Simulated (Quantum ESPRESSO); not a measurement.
# BaF2 (Frankdicksonite): converging a phonon run, part 6 of 8

Which settings are enough for the phonons of BaF2 (Frankdicksonite)?

Quantum ESPRESSO 7.5; DFT LDA, scalar-relativistic, plane waves, PseudoDojo norm-conserving pseudopotentials.

So far. Step 37 (Zone-centre response, ecutrho 672 Ry): The highest optical mode without the LO-TO term lies at 258.8 cm⁻¹, +0.0 from the run before, and the lowest at 202.2 cm⁻¹. Step 39 (Linear response at Γ, ecutrho 840 Ry): The highest optical mode without the LO-TO term lies at 258.8 cm⁻¹, +0.0 from the run before, and the lowest at 202.2 cm⁻¹. The relaxed cell has a = 6.060 Å (conventional setting).

### Step 40. Ground state, ecutrho 1008 Ry

scf.in reads:

```
&CONTROL
  calculation = 'scf'
  prefix      = 'x'
  outdir      = './tmp'
  pseudo_dir  = './pseudo'
  tprnfor     = .true.
  tstress     = .true.
/
&SYSTEM
  ibrav       = 0
  nat         = 3
  ntyp        = 2
  ecutwfc     = 84.0
  ecutrho     = 1008.0
  occupations = 'fixed'
  nbnd        = 14
/
&ELECTRONS
  conv_thr         = 1.0d-12
  mixing_beta      = 0.7
  electron_maxstep = 100
/
ATOMIC_SPECIES
 Ba    137.3270  Ba.upf
 F      18.9984  F.upf
CELL_PARAMETERS angstrom
    -3.029992242    0.000000000    3.029992242
     0.000000000    3.029992242    3.029992242
    -3.029992242    3.029992242    0.000000000
ATOMIC_POSITIONS crystal
 Ba     0.000000000   0.000000000   0.000000000
 F      0.750000000   0.750000000   0.750000000
 F      0.250000000   0.250000000   0.250000000
K_POINTS automatic
 8 8 8 0 0 0
```

On the command line:

```sh
> OMP_NUM_THREADS=1 mpirun -n 8 pw.x -nk 8 -in scf.in > scf.out
```

The program printed:

```text
[banners, grids, parts of the stress and lines that vanish by symmetry left out]
[banner, memory and clock lines left out]
Program PWSCF v.7.5

[...]
kinetic-energy cutoff     =      84.0000  Ry
     charge density cutoff     =    1008.0000  Ry
     scf convergence threshold =      1.0E-12
[...]
Exchange-correlation= SLA  PW   NOGX NOGC
                           (   1   4   0   0   0   0   0)
[...]
48 Sym. Ops., with inversion, found
[...]
number of k points=    29
[...]
End of self-consistent calculation
[...]
highest occupied, lowest unoccupied level (ev):     3.4694   10.1814
!    total energy              =    -155.16845010 Ry
[...]
convergence has been achieved in  12 iterations
[...]
atom    1 type  1   force =    -0.00000000   -0.00000000   -0.00000000
     atom    2 type  2   force =     0.00000000    0.00000000   -0.00000000
     atom    3 type  2   force =     0.00000000    0.00000000    0.00000000
     Total force =     0.000000     Total SCF correction =     0.000000
[...]
total   stress  (Ry/bohr**3)                   (kbar)     P=       -0.10
[...]
XML data file, charge density, pseudopotentials, collected wavefunctions
```

Run time: 12 s. Hardware: 8 MPI ranks of Intel Xeon at 2.70GHz, shared host.

### Step 41. Linear response at Γ, ecutrho 1008 Ry

It starts from a fresh copy of the ground state of step 40.

ph.in reads:

```
phonons
&INPUTPH
  prefix = 'x'
  outdir = './tmp'
  fildyn = 's.dyn'
  tr2_ph = 1.0d-18
  epsil  = .true.
/
0.000000000000 0.000000000000 0.000000000000
```

On the command line:

```sh
> OMP_NUM_THREADS=1 mpirun -n 8 ph.x -nk 8 -in ph.in > ph.out
```

The program printed:

```text
[banners, grids, parts of the stress and lines that vanish by symmetry left out]
[banner, memory and clock lines left out]
Program PHONON v.7.5

[...]
Exchange-correlation= PW
                           (   1   4   0   0   0   0   0)
[...]
kinetic-energy cut-off    =      84.0000  Ry
     charge density cut-off    =    1008.0000  Ry
     convergence threshold     =      1.0E-18
[...]
Exchange-correlation= PW
                           (   1   4   0   0   0   0   0)
[...]
q = (   0.0000000   0.0000000   0.0000000 )
     49 Sym.Ops. (with q -> -q+G )
     G cutoff = 1674.2163  ( 203137 G-vectors)     FFT grid: ( 81, 81, 81)
     G cutoff =  558.0721  (  39189 G-vectors)  smooth grid: ( 48, 48, 48)
     number of k points=    29
[...]
Mode symmetry, O_h (m-3m)  point group:
[...]
Dielectric constant
[...]
End of electric fields calculation
          Dielectric constant in cartesian axis
[...]
Effective charges Sum: Mean:       -0.00005
[...]
Effective charges (d Force / dE) in cartesian axis with asr applied:
           atom    1  Ba    Mean Z*:        2.61735
[...]
atom    2  F     Mean Z*:       -1.30867
[...]
atom    3  F     Mean Z*:       -1.30867
[...]
q = (    0.000000000   0.000000000   0.000000000 )
[...]
freq (    1) =      -0.029749 [THz] =      -0.992334 [cm-1]
     freq (    2) =      -0.029749 [THz] =      -0.992334 [cm-1]
     freq (    3) =      -0.029749 [THz] =      -0.992334 [cm-1]
     freq (    4) =       6.060377 [THz] =     202.152413 [cm-1]
     freq (    5) =       6.060377 [THz] =     202.152413 [cm-1]
     freq (    6) =       6.060377 [THz] =     202.152413 [cm-1]
     freq (    7) =       7.757233 [THz] =     258.753440 [cm-1]
     freq (    8) =       7.757233 [THz] =     258.753440 [cm-1]
     freq (    9) =       7.757233 [THz] =     258.753440 [cm-1]
[...]
Mode symmetry, O_h (m-3m)  point group:
     freq (   1-   3) =         -1.0  [cm-1]   --> T_1u G_15  G_4- I
     freq (   4-   6) =        202.2  [cm-1]   --> T_1u G_15  G_4- I
     freq (   7-   9) =        258.8  [cm-1]   --> T_2g G_25' G_5+ R
```

Elapsed: 4 min, on 8 MPI ranks; 31 min of CPU time.

The highest optical mode without the LO-TO term lies at 258.8 cm⁻¹, +0.0 from the run before, and the lowest at 202.2 cm⁻¹.

### Step 42. The series together: ecutrho/ecutwfc

No sum rule. Series, by row:

| ecutrho/ecutwfc | mode 1 (cm⁻¹) | mode 2 (cm⁻¹) | mode 3 (cm⁻¹) | mode 4 (cm⁻¹) | mode 5 (cm⁻¹) | mode 6 (cm⁻¹) | mode 7 (cm⁻¹) | mode 8 (cm⁻¹) | mode 9 (cm⁻¹) | mean ε∞ | pressure (GPa) | CPU time (s) |
| --- | --- | --- | --- | --- | --- | --- | --- | --- | --- | --- | --- | --- |
| 4 | 1.45 | 1.45 | 1.45 | 202.2 | 202.2 | 202.2 | 258.8 | 258.8 | 258.8 | 2.449 | -0.01 | 1310 |
| 6 | 1.45 | 1.45 | 1.45 | 202.2 | 202.2 | 202.2 | 258.8 | 258.8 | 258.8 | 2.449 | -0.01 | 1552 |
| 8 | 1.45 | 1.45 | 1.45 | 202.2 | 202.2 | 202.2 | 258.8 | 258.8 | 258.8 | 2.449 | -0.01 | 2057 |
| 10 | -0.99 | -0.99 | -0.99 | 202.2 | 202.2 | 202.2 | 258.8 | 258.8 | 258.8 | 2.449 | -0.01 | 2089 |
| 12 | -0.99 | -0.99 | -0.99 | 202.2 | 202.2 | 202.2 | 258.8 | 258.8 | 258.8 | 2.449 | -0.01 | 1972 |

Shifts of the modes along the series. Frequency less that of the tightest run against ecutrho/ecutwfc:

| ecutrho/ecutwfc | optical mode 1 (cm⁻¹) | optical mode 4 (cm⁻¹) |
| --- | --- | --- |
| 4.00 | 0.05 | 0 |
| 6.00 | 0.05 | 0 |
| 8.00 | 0.05 | 0 |
| 10.00 | 0 | 0 |
| 12.00 | 0 | 0 |

The optical modes lie up to 0.0 cm⁻¹ from the reference run of the series, and 0.00 cm⁻¹ in the run next to it. These are the frequencies of ph.x before the sum rule.

### Step 43. Self-consistent run for the response, conv_thr 0.0001 Ry

Edit scf.in of step 40 so:

```diff
@@ -13,3 +13,2 @@
   ecutwfc     = 84.0
-  ecutrho     = 1008.0
   occupations = 'fixed'
@@ -18,3 +17,3 @@
 &ELECTRONS
-  conv_thr         = 1.0d-12
+  conv_thr         = 1.0d-04
   mixing_beta      = 0.7
```

On the command line:

```sh
> OMP_NUM_THREADS=1 mpirun -n 8 pw.x -nk 8 -in scf.in > scf.out
```

The program printed:

```text
[banners, grids, parts of the stress and lines that vanish by symmetry left out]
[banner, memory and clock lines left out]
Program PWSCF v.7.5

[...]
kinetic-energy cutoff     =      84.0000  Ry
     charge density cutoff     =     336.0000  Ry
     scf convergence threshold =      1.0E-04
[...]
Exchange-correlation= SLA  PW   NOGX NOGC
                           (   1   4   0   0   0   0   0)
[...]
48 Sym. Ops., with inversion, found
[...]
number of k points=    29
[...]
End of self-consistent calculation
[...]
highest occupied, lowest unoccupied level (ev):     3.4924   10.1749
!    total energy              =    -155.16841692 Ry
[...]
convergence has been achieved in   5 iterations
[...]
atom    1 type  1   force =     0.00000000    0.00000000   -0.00000000
     atom    2 type  2   force =    -0.00000000   -0.00000000   -0.00000000
     atom    3 type  2   force =    -0.00000000   -0.00000000    0.00000000
     Total force =     0.000000     Total SCF correction =     0.000000
[...]
total   stress  (Ry/bohr**3)                   (kbar)     P=      -12.02
[...]
XML data file, charge density, pseudopotentials, collected wavefunctions
```

Wall time 5.2 s (8 MPI ranks).

### Step 44. Linear response at Γ, conv_thr 0.0001 Ry

A loose ground state leaves noise in the wavefunctions that the response inherits.

It starts from a fresh copy of the ground state of step 43.

ph.in is that of step 41.

On the command line:

```sh
> OMP_NUM_THREADS=1 mpirun -n 8 ph.x -nk 8 -in ph.in > ph.out
```

The program printed:

```text
[banners, grids, parts of the stress and lines that vanish by symmetry left out]
[banner, memory and clock lines left out]
Program PHONON v.7.5

[...]
Exchange-correlation= PW
                           (   1   4   0   0   0   0   0)
[...]
kinetic-energy cut-off    =      84.0000  Ry
     charge density cut-off    =     336.0000  Ry
     convergence threshold     =      1.0E-18
[...]
Exchange-correlation= PW
                           (   1   4   0   0   0   0   0)
[...]
q = (   0.0000000   0.0000000   0.0000000 )
     49 Sym.Ops. (with q -> -q+G )
     G cutoff =  558.0721  (  39189 G-vectors)     FFT grid: ( 48, 48, 48)
     number of k points=    29
[...]
Mode symmetry, O_h (m-3m)  point group:
[...]
Dielectric constant
[...]
End of electric fields calculation
          Dielectric constant in cartesian axis
          (       2.456346516       0.000000000       0.000000000 )
[...]
Effective charges Sum: Mean:       -0.02652
[...]
Effective charges (d Force / dE) in cartesian axis with asr applied:
           atom    1  Ba    Mean Z*:        2.63356
[...]
atom    2  F     Mean Z*:       -1.31678
[...]
atom    3  F     Mean Z*:       -1.31678
[...]
q = (    0.000000000   0.000000000   0.000000000 )
[...]
freq (    1) =      -8.269978 [THz] =    -275.856759 [cm-1]
     freq (    2) =      -8.269978 [THz] =    -275.856759 [cm-1]
     freq (    3) =      -8.269978 [THz] =    -275.856759 [cm-1]
     freq (    4) =      -5.815311 [THz] =    -193.977896 [cm-1]
     freq (    5) =      -5.815311 [THz] =    -193.977896 [cm-1]
     freq (    6) =      -5.815311 [THz] =    -193.977896 [cm-1]
     freq (    7) =       3.407942 [THz] =     113.676700 [cm-1]
     freq (    8) =       3.407942 [THz] =     113.676700 [cm-1]
     freq (    9) =       3.407942 [THz] =     113.676700 [cm-1]
[...]
Mode symmetry, O_h (m-3m)  point group:
     freq (   1-   3) =       -275.9  [cm-1]   --> T_1u G_15  G_4- I
     freq (   4-   6) =       -194.0  [cm-1]   --> T_2g G_25' G_5+ R
     freq (   7-   9) =        113.7  [cm-1]   --> T_1u G_15  G_4- I
```

Wall time 2.7 min (8 MPI ranks).

### Step 45. Ground state, conv_thr 1e-06 Ry

Edit scf.in of step 43 so:

```diff
@@ -17,3 +17,3 @@
 &ELECTRONS
-  conv_thr         = 1.0d-04
+  conv_thr         = 1.0d-06
   mixing_beta      = 0.7
```

On the command line:

```sh
> OMP_NUM_THREADS=1 mpirun -n 8 pw.x -nk 8 -in scf.in > scf.out
```

The program printed:

```text
[banners, grids, parts of the stress and lines that vanish by symmetry left out]
[banner, memory and clock lines left out]
Program PWSCF v.7.5

[...]
kinetic-energy cutoff     =      84.0000  Ry
     charge density cutoff     =     336.0000  Ry
     scf convergence threshold =      1.0E-06
[...]
Exchange-correlation= SLA  PW   NOGX NOGC
                           (   1   4   0   0   0   0   0)
[...]
48 Sym. Ops., with inversion, found
[...]
number of k points=    29
[...]
End of self-consistent calculation
[...]
highest occupied, lowest unoccupied level (ev):     3.4675   10.1818
!    total energy              =    -155.16844995 Ry
[...]
convergence has been achieved in   7 iterations
[...]
atom    1 type  1   force =     0.00000000   -0.00000000    0.00000000
     atom    2 type  2   force =     0.00000000   -0.00000000    0.00000000
     atom    3 type  2   force =     0.00000000    0.00000000   -0.00000000
     Total force =     0.000000     Total SCF correction =     0.000000
[...]
total   stress  (Ry/bohr**3)                   (kbar)     P=        0.57
[...]
XML data file, charge density, pseudopotentials, collected wavefunctions
```

Wall time 5.2 s (8 MPI ranks).

### Step 46. Zone-centre response, conv_thr 1e-06 Ry

It starts from a fresh copy of the ground state of step 45.

ph.in is that of step 44.

On the command line:

```sh
> OMP_NUM_THREADS=1 mpirun -n 8 ph.x -nk 8 -in ph.in > ph.out
```

The program printed:

```text
[banners, grids, parts of the stress and lines that vanish by symmetry left out]
[banner, memory and clock lines left out]
Program PHONON v.7.5

[...]
Exchange-correlation= PW
                           (   1   4   0   0   0   0   0)
[...]
kinetic-energy cut-off    =      84.0000  Ry
     charge density cut-off    =     336.0000  Ry
     convergence threshold     =      1.0E-18
[...]
Exchange-correlation= PW
                           (   1   4   0   0   0   0   0)
[...]
q = (   0.0000000   0.0000000   0.0000000 )
     49 Sym.Ops. (with q -> -q+G )
     G cutoff =  558.0721  (  39189 G-vectors)     FFT grid: ( 48, 48, 48)
     number of k points=    29
[...]
Mode symmetry, O_h (m-3m)  point group:
[...]
Dielectric constant
[...]
End of electric fields calculation
          Dielectric constant in cartesian axis
          (       2.448612432       0.000000000      -0.000000000 )
[...]
Effective charges Sum: Mean:        0.00223
[...]
Effective charges (d Force / dE) in cartesian axis with asr applied:
           atom    1  Ba    Mean Z*:        2.61638
[...]
atom    2  F     Mean Z*:       -1.30819
[...]
atom    3  F     Mean Z*:       -1.30819
[...]
q = (    0.000000000   0.000000000   0.000000000 )
[...]
freq (    1) =       0.956579 [THz] =      31.908028 [cm-1]
     freq (    2) =       0.956579 [THz] =      31.908028 [cm-1]
     freq (    3) =       0.956579 [THz] =      31.908028 [cm-1]
     freq (    4) =       6.366660 [THz] =     212.368932 [cm-1]
     freq (    5) =       6.366660 [THz] =     212.368932 [cm-1]
     freq (    6) =       6.366660 [THz] =     212.368932 [cm-1]
     freq (    7) =       8.054752 [THz] =     268.677616 [cm-1]
     freq (    8) =       8.054752 [THz] =     268.677616 [cm-1]
     freq (    9) =       8.054752 [THz] =     268.677616 [cm-1]
[...]
Mode symmetry, O_h (m-3m)  point group:
     freq (   1-   3) =         31.9  [cm-1]   --> T_1u G_15  G_4- I
     freq (   4-   6) =        212.4  [cm-1]   --> T_1u G_15  G_4- I
     freq (   7-   9) =        268.7  [cm-1]   --> T_2g G_25' G_5+ R
```

Elapsed: 2.6 min, on 8 MPI ranks; 20 min of CPU time.

### Step 47. Self-consistent run for the response, conv_thr 1e-08 Ry

Edit scf.in of step 45 so:

```diff
@@ -17,3 +17,3 @@
 &ELECTRONS
-  conv_thr         = 1.0d-06
+  conv_thr         = 1.0d-08
   mixing_beta      = 0.7
```

On the command line:

```sh
> OMP_NUM_THREADS=1 mpirun -n 8 pw.x -nk 8 -in scf.in > scf.out
```

The program printed:

```text
[banners, grids, parts of the stress and lines that vanish by symmetry left out]
[banner, memory and clock lines left out]
Program PWSCF v.7.5

[...]
kinetic-energy cutoff     =      84.0000  Ry
     charge density cutoff     =     336.0000  Ry
     scf convergence threshold =      1.0E-08
[...]
Exchange-correlation= SLA  PW   NOGX NOGC
                           (   1   4   0   0   0   0   0)
[...]
48 Sym. Ops., with inversion, found
[...]
number of k points=    29
[...]
End of self-consistent calculation
[...]
highest occupied, lowest unoccupied level (ev):     3.4695   10.1815
!    total energy              =    -155.16845010 Ry
[...]
convergence has been achieved in   9 iterations
[...]
atom    1 type  1   force =     0.00000000    0.00000000    0.00000000
     atom    2 type  2   force =     0.00000000    0.00000000   -0.00000000
     atom    3 type  2   force =     0.00000000   -0.00000000    0.00000000
     Total force =     0.000000     Total SCF correction =     0.000000
[...]
total   stress  (Ry/bohr**3)                   (kbar)     P=       -0.18
[...]
XML data file, charge density, pseudopotentials, collected wavefunctions
```

Run time: 6.8 s. Hardware: 8 MPI ranks.

### Step 48. Zone-centre response, conv_thr 1e-08 Ry

It starts from a fresh copy of the ground state of step 47.

ph.in is that of step 46.

On the command line:

```sh
> OMP_NUM_THREADS=1 mpirun -n 8 ph.x -nk 8 -in ph.in > ph.out
```

The program printed:

```text
[banners, grids, parts of the stress and lines that vanish by symmetry left out]
[banner, memory and clock lines left out]
Program PHONON v.7.5

[...]
Exchange-correlation= PW
                           (   1   4   0   0   0   0   0)
[...]
kinetic-energy cut-off    =      84.0000  Ry
     charge density cut-off    =     336.0000  Ry
     convergence threshold     =      1.0E-18
[...]
Exchange-correlation= PW
                           (   1   4   0   0   0   0   0)
[...]
q = (   0.0000000   0.0000000   0.0000000 )
     49 Sym.Ops. (with q -> -q+G )
     G cutoff =  558.0721  (  39189 G-vectors)     FFT grid: ( 48, 48, 48)
     number of k points=    29
[...]
Mode symmetry, O_h (m-3m)  point group:
[...]
Dielectric constant
[...]
End of electric fields calculation
          Dielectric constant in cartesian axis
          (       2.449231154      -0.000000000       0.000000000 )
[...]
Effective charges Sum: Mean:       -0.00026
[...]
Effective charges (d Force / dE) in cartesian axis with asr applied:
           atom    1  Ba    Mean Z*:        2.61741
[...]
atom    2  F     Mean Z*:       -1.30871
[...]
atom    3  F     Mean Z*:       -1.30871
[...]
q = (    0.000000000   0.000000000   0.000000000 )
[...]
freq (    1) =      -0.392907 [THz] =     -13.105966 [cm-1]
     freq (    2) =      -0.392907 [THz] =     -13.105966 [cm-1]
     freq (    3) =      -0.392907 [THz] =     -13.105966 [cm-1]
     freq (    4) =       6.014909 [THz] =     200.635783 [cm-1]
     freq (    5) =       6.014909 [THz] =     200.635783 [cm-1]
     freq (    6) =       6.014909 [THz] =     200.635783 [cm-1]
     freq (    7) =       7.710483 [THz] =     257.194019 [cm-1]
     freq (    8) =       7.710483 [THz] =     257.194019 [cm-1]
     freq (    9) =       7.710483 [THz] =     257.194019 [cm-1]
[...]
Mode symmetry, O_h (m-3m)  point group:
     freq (   1-   3) =        -13.1  [cm-1]   --> T_1u G_15  G_4- I
     freq (   4-   6) =        200.6  [cm-1]   --> T_1u G_15  G_4- I
     freq (   7-   9) =        257.2  [cm-1]   --> T_2g G_25' G_5+ R
```

It took 2.6 min on 8 MPI ranks; 21 min of CPU time.

### Step 49. Ground state, conv_thr 1e-10 Ry

Edit scf.in of step 47 so:

```diff
@@ -17,3 +17,3 @@
 &ELECTRONS
-  conv_thr         = 1.0d-08
+  conv_thr         = 1.0d-10
   mixing_beta      = 0.7
```

On the command line:

```sh
> OMP_NUM_THREADS=1 mpirun -n 8 pw.x -nk 8 -in scf.in > scf.out
```

The program printed:

```text
[banners, grids, parts of the stress and lines that vanish by symmetry left out]
[banner, memory and clock lines left out]
Program PWSCF v.7.5

[...]
kinetic-energy cutoff     =      84.0000  Ry
     charge density cutoff     =     336.0000  Ry
     scf convergence threshold =      1.0E-10
[...]
Exchange-correlation= SLA  PW   NOGX NOGC
                           (   1   4   0   0   0   0   0)
[...]
48 Sym. Ops., with inversion, found
[...]
number of k points=    29
[...]
End of self-consistent calculation
[...]
highest occupied, lowest unoccupied level (ev):     3.4694   10.1814
!    total energy              =    -155.16845010 Ry
[...]
convergence has been achieved in  11 iterations
[...]
atom    1 type  1   force =     0.00000000   -0.00000000    0.00000000
     atom    2 type  2   force =     0.00000000   -0.00000000    0.00000000
     atom    3 type  2   force =    -0.00000000    0.00000000   -0.00000000
     Total force =     0.000000     Total SCF correction =     0.000000
[...]
total   stress  (Ry/bohr**3)                   (kbar)     P=       -0.10
[...]
XML data file, charge density, pseudopotentials, collected wavefunctions
```

The job ended after 7.1 s (8 MPI ranks; 54 s of CPU time).

### Step 50. Linear response at Γ, conv_thr 1e-10 Ry

It starts from a fresh copy of the ground state of step 49.

ph.in is that of step 48.

On the command line:

```sh
> OMP_NUM_THREADS=1 mpirun -n 8 ph.x -nk 8 -in ph.in > ph.out
```

The program printed:

```text
[banners, grids, parts of the stress and lines that vanish by symmetry left out]
[banner, memory and clock lines left out]
Program PHONON v.7.5

[...]
Exchange-correlation= PW
                           (   1   4   0   0   0   0   0)
[...]
kinetic-energy cut-off    =      84.0000  Ry
     charge density cut-off    =     336.0000  Ry
     convergence threshold     =      1.0E-18
[...]
Exchange-correlation= PW
                           (   1   4   0   0   0   0   0)
[...]
q = (   0.0000000   0.0000000   0.0000000 )
     49 Sym.Ops. (with q -> -q+G )
     G cutoff =  558.0721  (  39189 G-vectors)     FFT grid: ( 48, 48, 48)
     number of k points=    29
[...]
Mode symmetry, O_h (m-3m)  point group:
[...]
Dielectric constant
[...]
End of electric fields calculation
          Dielectric constant in cartesian axis
          (       2.449189822       0.000000000       0.000000000 )
[...]
Effective charges Sum: Mean:       -0.00008
[...]
Effective charges (d Force / dE) in cartesian axis with asr applied:
           atom    1  Ba    Mean Z*:        2.61734
[...]
atom    2  F     Mean Z*:       -1.30867
[...]
atom    3  F     Mean Z*:       -1.30867
[...]
q = (    0.000000000   0.000000000   0.000000000 )
[...]
freq (    1) =       0.084579 [THz] =       2.821264 [cm-1]
     freq (    2) =       0.084579 [THz] =       2.821264 [cm-1]
     freq (    3) =       0.084579 [THz] =       2.821264 [cm-1]
     freq (    4) =       6.063372 [THz] =     202.252326 [cm-1]
     freq (    5) =       6.063372 [THz] =     202.252326 [cm-1]
     freq (    6) =       6.063372 [THz] =     202.252326 [cm-1]
     freq (    7) =       7.758828 [THz] =     258.806631 [cm-1]
     freq (    8) =       7.758828 [THz] =     258.806631 [cm-1]
     freq (    9) =       7.758828 [THz] =     258.806631 [cm-1]
[...]
Mode symmetry, O_h (m-3m)  point group:
     freq (   1-   3) =          2.8  [cm-1]   --> T_1u G_15  G_4- I
     freq (   4-   6) =        202.3  [cm-1]   --> T_1u G_15  G_4- I
     freq (   7-   9) =        258.8  [cm-1]   --> T_2g G_25' G_5+ R
```

Wall time 2.8 min (8 MPI ranks).

The highest optical mode without the LO-TO term lies at 258.8 cm⁻¹, +1.6 from the run before, and the lowest at 202.2 cm⁻¹; 30 response iterations.

(Part 6 of 8 ends here.)

[Host names and launcher messages were left out of these logs when they were recorded.]

[Logs are printed without paths, hosts, clocks, repeated set-up lines and the standing remarks that a program may print on its own settings, such as how far it seeks lower states.]

[Hosts, paths, dates, database ids (printed as entryN), source tags and the programs' standing remarks are cut or masked in the printed files.]
